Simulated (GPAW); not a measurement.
## The (100) face of fcc Pb (6-atom slab): surface electronic structure

How far below the vacuum do the levels of the (100) face of fcc Pb (6-atom slab) lie, and where along the normal do they sit? Spin–orbit coupling is left out of the bands unless a step names it.

Method: DFT, PBEsol, PAW datasets of GPAW, plane waves, scalar-relativistic, in GPAW 26.7.0.

### 1. The starting structure

Symmetry: Fm-3m, No. 225, cubic system. Conventional cell: a = 4.950 Å, b = 4.950 Å, c = 4.950 Å, α = 90.00°, β = 90.00°, γ = 90.00°. Pb has 12 Pb at 3.50 Å nearest.

Structure file:

```xyz
1
Lattice="0.0000 2.4750 2.4750 2.4750 0.0000 2.4750 2.4750 2.4750 0.0000" Properties=species:S:1:pos:R:3 pbc="T T T"
Pb    0.0000    0.0000    0.0000
```

### 2. The crystal that the slab is cut from

The crystal itself, as given and without relaxation, is the reference for what the surface changes.

Input file run.py:

```python
import json
import numpy as np
from ase import Atoms
from ase.parallel import paropen
from gpaw import GPAW, PW, FermiDirac, Mixer, MixerDif, setup_paths

setup_paths.insert(0, '.')
atoms = Atoms(['Pb'],
              cell=[[0.0, 2.47502, 2.47502], [2.47502, 0.0, 2.47502], [2.47502, 2.47502, 0.0]],
              scaled_positions=[[0.0, 0.0, 0.0]],
              pbc=(True, True, True))
params = dict(mode=PW(420),
              xc='PBEsol',
              kpts={'size': (8, 8, 8), 'gamma': True},
              occupations=FermiDirac(0.05),
              nbands=-4,
              maxiter=200,
              txt='gs.txt')
atoms.calc = calc = GPAW(**params)
atoms.get_potential_energy()
ef = calc.get_fermi_level()
nk, ns = len(calc.get_ibz_k_points()), calc.get_number_of_spins()
out = dict(free=atoms.get_potential_energy(force_consistent=True), ef=ef, nel=calc.get_number_of_electrons(), cell=atoms.cell[:], frac=atoms.get_scaled_positions(wrap=False),
           eig=[[calc.get_eigenvalues(k, s) for k in range(nk)] for s in range(ns)], forces=atoms.get_forces(apply_constraint=False))
with paropen('out.json', 'w') as f:
    json.dump(out, f, default=lambda a: a.tolist())
```

On the command line:

```sh
$ gpaw-setup -f PBEsol Pb > setup.log
$ OMP_NUM_THREADS=1 mpirun -n 4 gpaw python run.py > run.log
```

Log:

```text
__  _  _
 | _ |_)|_||  |
 |__||  | ||/\| - 26.7.0

units:  Angstrom and eV
cores:  4
OpenMP: True

Versions:

Paths:

Git-hashes:

OMP_NUM_THREADS: 1

Environment variables:
  GPAW_CPUPY:          False
  GPAW_DEBUG:          False
  GPAW_MPI_BACKEND:    cgpaw
  GPAW_MPI_OPTIONS:    None
  GPAW_NO_C_EXTENSION: False
  GPAW_NO_GPU_MPI:     False
  GPAW_TRACE:          False
  GPAW_USE_GPUS:       False

Input parameters:
  mode=PW(ecut=420.0),
  kpts=MonkhorstPack(size=(8, 8, 8), gamma=True),
  maxiter=200,
  nbands=-4,
  occupations=Occupations(name='fermi-dirac', width=0.05, fixmagmom=False),
  xc=XC(name='PBEsol')

Diagonalizing LCAO Hamiltonian
Converting LCAO to pw mode

       Pb

Atoms  # Å, Bohr magnetons
|   | symbol |        x |        y |        z |    initial magnetic moments |
|---|--------|----------|----------|----------|-----------------------------|
| 0 |     Pb | 0.000000 | 0.000000 | 0.000000 | ( 0.0000,  0.0000,  0.0000) |

Unit cell  # Å
| periodic |        x |        y |        z |  lengths |    angles |
|----------|----------|----------|----------|----------|-----------|
|      yes | 0.000000 | 2.475020 | 2.475020 | 3.500207 | 60.000000 |
|      yes | 2.475020 | 0.000000 | 2.475020 | 3.500207 | 60.000000 |
|      yes | 2.475020 | 2.475020 | 0.000000 | 3.500207 | 60.000000 |

Number of symmetries: 48
Symmetry operations  # r_c * U_cc + t_c -> r_c
|    | kind |            matrix            |
|----|------|------------------------------|
|  0 |  σ   |  1, 0, 0,  1, 0,-1,  1,-1, 0 |
|  1 |  C2  |  1, 0, 0,  1,-1, 0,  1, 0,-1 |
|  2 |  E   |  1, 0, 0,  0, 1, 0,  0, 0, 1 |
|  3 |  σ   |  1, 0, 0,  0, 0, 1,  0, 1, 0 |
|  4 |  C4  |  1, 0,-1,  1, 0, 0,  1,-1, 0 |
|  5 |  S6  |  1, 0,-1,  1,-1, 0,  1, 0, 0 |
|  6 |  σ   |  1, 0,-1,  0, 1,-1,  0, 0,-1 |
|  7 |  C3  |  1, 0,-1,  0, 0,-1,  0, 1,-1 |
|  8 |  S6  |  1,-1, 0,  1, 0, 0,  1, 0,-1 |
|  9 |  C4  |  1,-1, 0,  1, 0,-1,  1, 0, 0 |
| 10 |  C3  |  1,-1, 0,  0,-1, 1,  0,-1, 0 |
| 11 |  σ   |  1,-1, 0,  0,-1, 0,  0,-1, 1 |
| 12 |  σ   |  0, 1, 0,  1, 0, 0,  0, 0, 1 |
| 13 |  C4  |  0, 1, 0,  0, 1,-1, -1, 1, 0 |
| 14 |  C3  |  0, 1, 0,  0, 0, 1,  1, 0, 0 |
| 15 |  S6  |  0, 1, 0, -1, 1, 0,  0, 1,-1 |
| 16 |  C2  |  0, 1,-1,  1, 0,-1,  0, 0,-1 |
| 17 |  σ   |  0, 1,-1,  0, 1, 0, -1, 1, 0 |
| 18 |  S4  |  0, 1,-1,  0, 0,-1,  1, 0,-1 |
| 19 |  C4  |  0, 1,-1, -1, 1, 0,  0, 1, 0 |
| 20 |  C3  |  0, 0, 1,  1, 0, 0,  0, 1, 0 |
| 21 |  σ   |  0, 0, 1,  0, 1, 0,  1, 0, 0 |
| 22 |  S6  |  0, 0, 1,  0,-1, 1, -1, 0, 1 |
| 23 |  C4  |  0, 0, 1, -1, 0, 1,  0,-1, 1 |
| 24 |  S4  |  0, 0,-1,  1, 0,-1,  0, 1,-1 |
| 25 |  C3  |  0, 0,-1,  0, 1,-1,  1, 0,-1 |
| 26 |  C2  |  0, 0,-1,  0,-1, 0, -1, 0, 0 |
| 27 |  S6  |  0, 0,-1, -1, 0, 0,  0,-1, 0 |
| 28 |  S4  |  0,-1, 1,  1,-1, 0,  0,-1, 0 |
| 29 |  C4  |  0,-1, 1,  0, 0, 1, -1, 0, 1 |
| 30 |  C2  |  0,-1, 1,  0,-1, 0,  1,-1, 0 |
| 31 |  σ   |  0,-1, 1, -1, 0, 1,  0, 0, 1 |
| 32 |  C3  |  0,-1, 0,  1,-1, 0,  0,-1, 1 |
| 33 |  S6  |  0,-1, 0,  0, 0,-1, -1, 0, 0 |
| 34 |  S4  |  0,-1, 0,  0,-1, 1,  1,-1, 0 |
| 35 |  C2  |  0,-1, 0, -1, 0, 0,  0, 0,-1 |
| 36 |  C2  | -1, 1, 0,  0, 1, 0,  0, 1,-1 |
| 37 |  S6  | -1, 1, 0,  0, 1,-1,  0, 1, 0 |
| 38 |  S4  | -1, 1, 0, -1, 0, 1, -1, 0, 0 |
| 39 |  C3  | -1, 1, 0, -1, 0, 0, -1, 0, 1 |
| 40 |  S6  | -1, 0, 1,  0, 0, 1,  0,-1, 1 |
| 41 |  C2  | -1, 0, 1,  0,-1, 1,  0, 0, 1 |
| 42 |  C3  | -1, 0, 1, -1, 1, 0, -1, 0, 0 |
| 43 |  S4  | -1, 0, 1, -1, 0, 0, -1, 1, 0 |
| 44 |  C2  | -1, 0, 0,  0, 0,-1,  0,-1, 0 |
| 45 |  i   | -1, 0, 0,  0,-1, 0,  0, 0,-1 |
| 46 |  σ   | -1, 0, 0, -1, 1, 0, -1, 0, 1 |
| 47 |  C2  | -1, 0, 0, -1, 0, 1, -1, 1, 0 |

BZ-sampling:
  Number of BZ points: 512
  Number of IBZ points: 29

  Monkhorst-Pack size: [8, 8, 8]
  Monkhorst-Pack shift: [0.0625, 0.0625, 0.0625]

K-points  # in reciprocal-cell coordinates
|     |                                coordinates |     weight |
|-----|--------------------------------------------|------------|
|   0 | (  0.00000000,   0.00000000,   0.00000000) | 0.00195312 |
|   1 | (  0.12500000,   0.12500000,   0.00000000) | 0.01171875 |
|   2 | (  0.12500000,   0.12500000,   0.12500000) | 0.01562500 |
|   3 | (  0.25000000,   0.12500000,   0.12500000) | 0.02343750 |
|   4 | (  0.25000000,   0.25000000,   0.00000000) | 0.01171875 |
|   5 | (  0.25000000,   0.25000000,   0.12500000) | 0.04687500 |
|   6 | (  0.25000000,   0.25000000,   0.25000000) | 0.01562500 |
|   7 | (  0.37500000,   0.25000000,  -0.37500000) | 0.04687500 |
|   8 | (  0.37500000,   0.25000000,   0.12500000) | 0.04687500 |
|   9 | (  0.37500000,   0.25000000,   0.25000000) | 0.04687500 |
| ... |                                            |            |
|  28 | (  0.50000000,   0.50000000,   0.50000000) | 0.00781250 |

Plane wave coefficients: 609
Cutoff: 420.0 eV

Spin-components: 1 (collinear spins)
Bands:           11
Projectors:      6
Spin-degeneracy: 2
Datatype:        complex128

  Storage: CPU
  Wave functions: 3_108_336 bytes (777_084 per core)
  Projectors: 4_521_216 bytes (1_130_304 per core)

Parallelization:
  kpt:    4
  domain: 1
  band:   1

Density:
  Valence electrons: 14.0
  Components: 1
  Grid points: [18 18 18]
  Charge: 0.0  # |e|

Potential:
  Grid points: [18 18 18]

species:
  Pb:
    name:    Lead
    Z:       82.0
    valence: 14
    core:    68
    charge:  0.0  # [|e|]
    compensation charges:
      type: gauss
      rc: 0.38  # [Å]
      lmax: 2
    cutoffs:
      filter: 2.36  # [Å]
      core: 2.43  # [Å]
    projectors
    | kind |    occ | energy [eV] | rcut [Å] |
    |------|--------|-------------|----------|
    |   6s |  2.000 |     -12.024 |    1.259 |
    |   6p |  2.000 |      -3.525 |    1.275 |
    |   5d | 10.000 |     -21.194 |    1.217 |
    |    s |        |      15.187 |    1.259 |
    |    p |        |      23.686 |    1.275 |
    |    d |        |       6.017 |    1.217 |

    Using partial waves for Pb as LCAO basis

Reference energy: -567122.994261  # eV

eigensolver:
  PPCG
  Converge bands: occupied
  niter=2

density mixing:
  MSR1-Mixer
  Pratt-step length: 0.05
  Maximum mixing coefficient: 0.75
  Old densities: 10
  SVD Regularization: 0.005
  Good broyden scale: 1.0
  Trust region scale: 1.0
  Backstep threshold: 4.0
  History deletion threshold: 6.0
  Fourier metric: weight=20.0, sigma=0.015

occupation numbers:
  Fermi-Dirac:
    width: 0.0500  # eV

poisson solver:
  ecut: 3360.0  # eV

xc functional:
  name: PBEsol with 2 nearest neighbor stencil

Initialization done in: 1.165 s

convergence criteria:
- Maximum [total energy] change in last 3 cyles: 0.0005 eV / valence electron
- Maximum integral of absolute [dens]ity change: 0.0001 electrons / valence electron
- Maximum integral of absolute [eigenst]ate change: 4e-08 eV^2 / valence electron
maximum number of iterations: 200

SCF iterations
|iter     |     time |      energy | eigst |  dens |
|---------|----------|-------------|-------|-------|
|iter:   1|       0s |   -4.227150 | -0.24 |       |
|iter:   2|       0s |   -4.227080 | -2.17 | -1.77 |
|iter:   3|       1s |   -4.211174 | -2.42 | -1.81 |
|iter:   4|       1s |   -4.210816 | -3.98 | -2.28 |
|iter:   5|       1s |   -4.210838c| -4.77 | -2.69 |
|iter:   6|       1s |   -4.210841c| -6.31 | -3.95 |
|iter:   7|       1s |   -4.210840c| -6.78 | -4.35c|
|iter:   8|       1s |   -4.210840c| -7.75c| -5.04c|

Converged in 8 steps
SCF loop duration: 0.811 s (0.101 s/step)
Energy contributions relative to reference atoms: (reference = -567122.994261)

Energy contributions:
  Kinetic:           8.176683
  Coulomb:          -8.298840
  Zero:              0.051001
  External:          0.000000
  Xc:               -4.138275
  Entropy:          -0.002819
  Spinorbit:         0.000000
  ----------------------------
  Free energy:      -4.212250
  Extrapolated:     -4.210840

dipole moment: (-20.945017, -20.945017, -20.945017)  # |e|*Ang

Fermi level: 7.400
Eigenvalues  # (at kpt = [0.000, 0.000, 0.000])
| band index |      eig [eV] | occ [0-2] |
|------------|---------------|-----------|
|          0 |        -9.542 |     2.000 |
|          1 |        -9.542 |     2.000 |
|          2 |        -9.542 |     2.000 |
|          3 |        -9.401 |     2.000 |
|          4 |        -9.401 |     2.000 |
|          5 |        -4.264 |     2.000 |
|          6 |        14.829 |     0.000 |
|          7 |        14.829 |     0.000 |
|          8 |        14.829 |     0.000 |
|          9 |        17.262 |     0.000 |
|         10 |        18.840 |     0.000 |

No gap
No difference between direct/indirect transitions

Forces  # eV/Ang
|       x |        y |        z |
|---------|----------|----------|
| 0.00000 | -0.00000 | -0.00000 |  # Pb   0

Force computation time: 0.005  # s
```

Wall time 3.7 s (4 MPI ranks of Intel Xeon 6975P-C (Granite Rapids), shared host); 13 s of CPU time.

This step gave:

```yaml
free_energy: -4.212 eV
fermi_energy: 7.400 eV
```

(Continued in part 2 of 3.)

[Logs are printed without paths, hosts, clocks, repeated set-up lines and the standing remarks that a program may print on its own settings, such as how far it seeks lower states.]

[Hosts, paths, dates, database ids (printed as entryN), source tags and the programs' standing remarks are cut or masked in the printed files.]

[Maps of the electrostatic potential energy from the unnamed code leave out the sawtooth potential of an applied field or a dipole correction, so their vacuum need not be flat; work functions include it.]
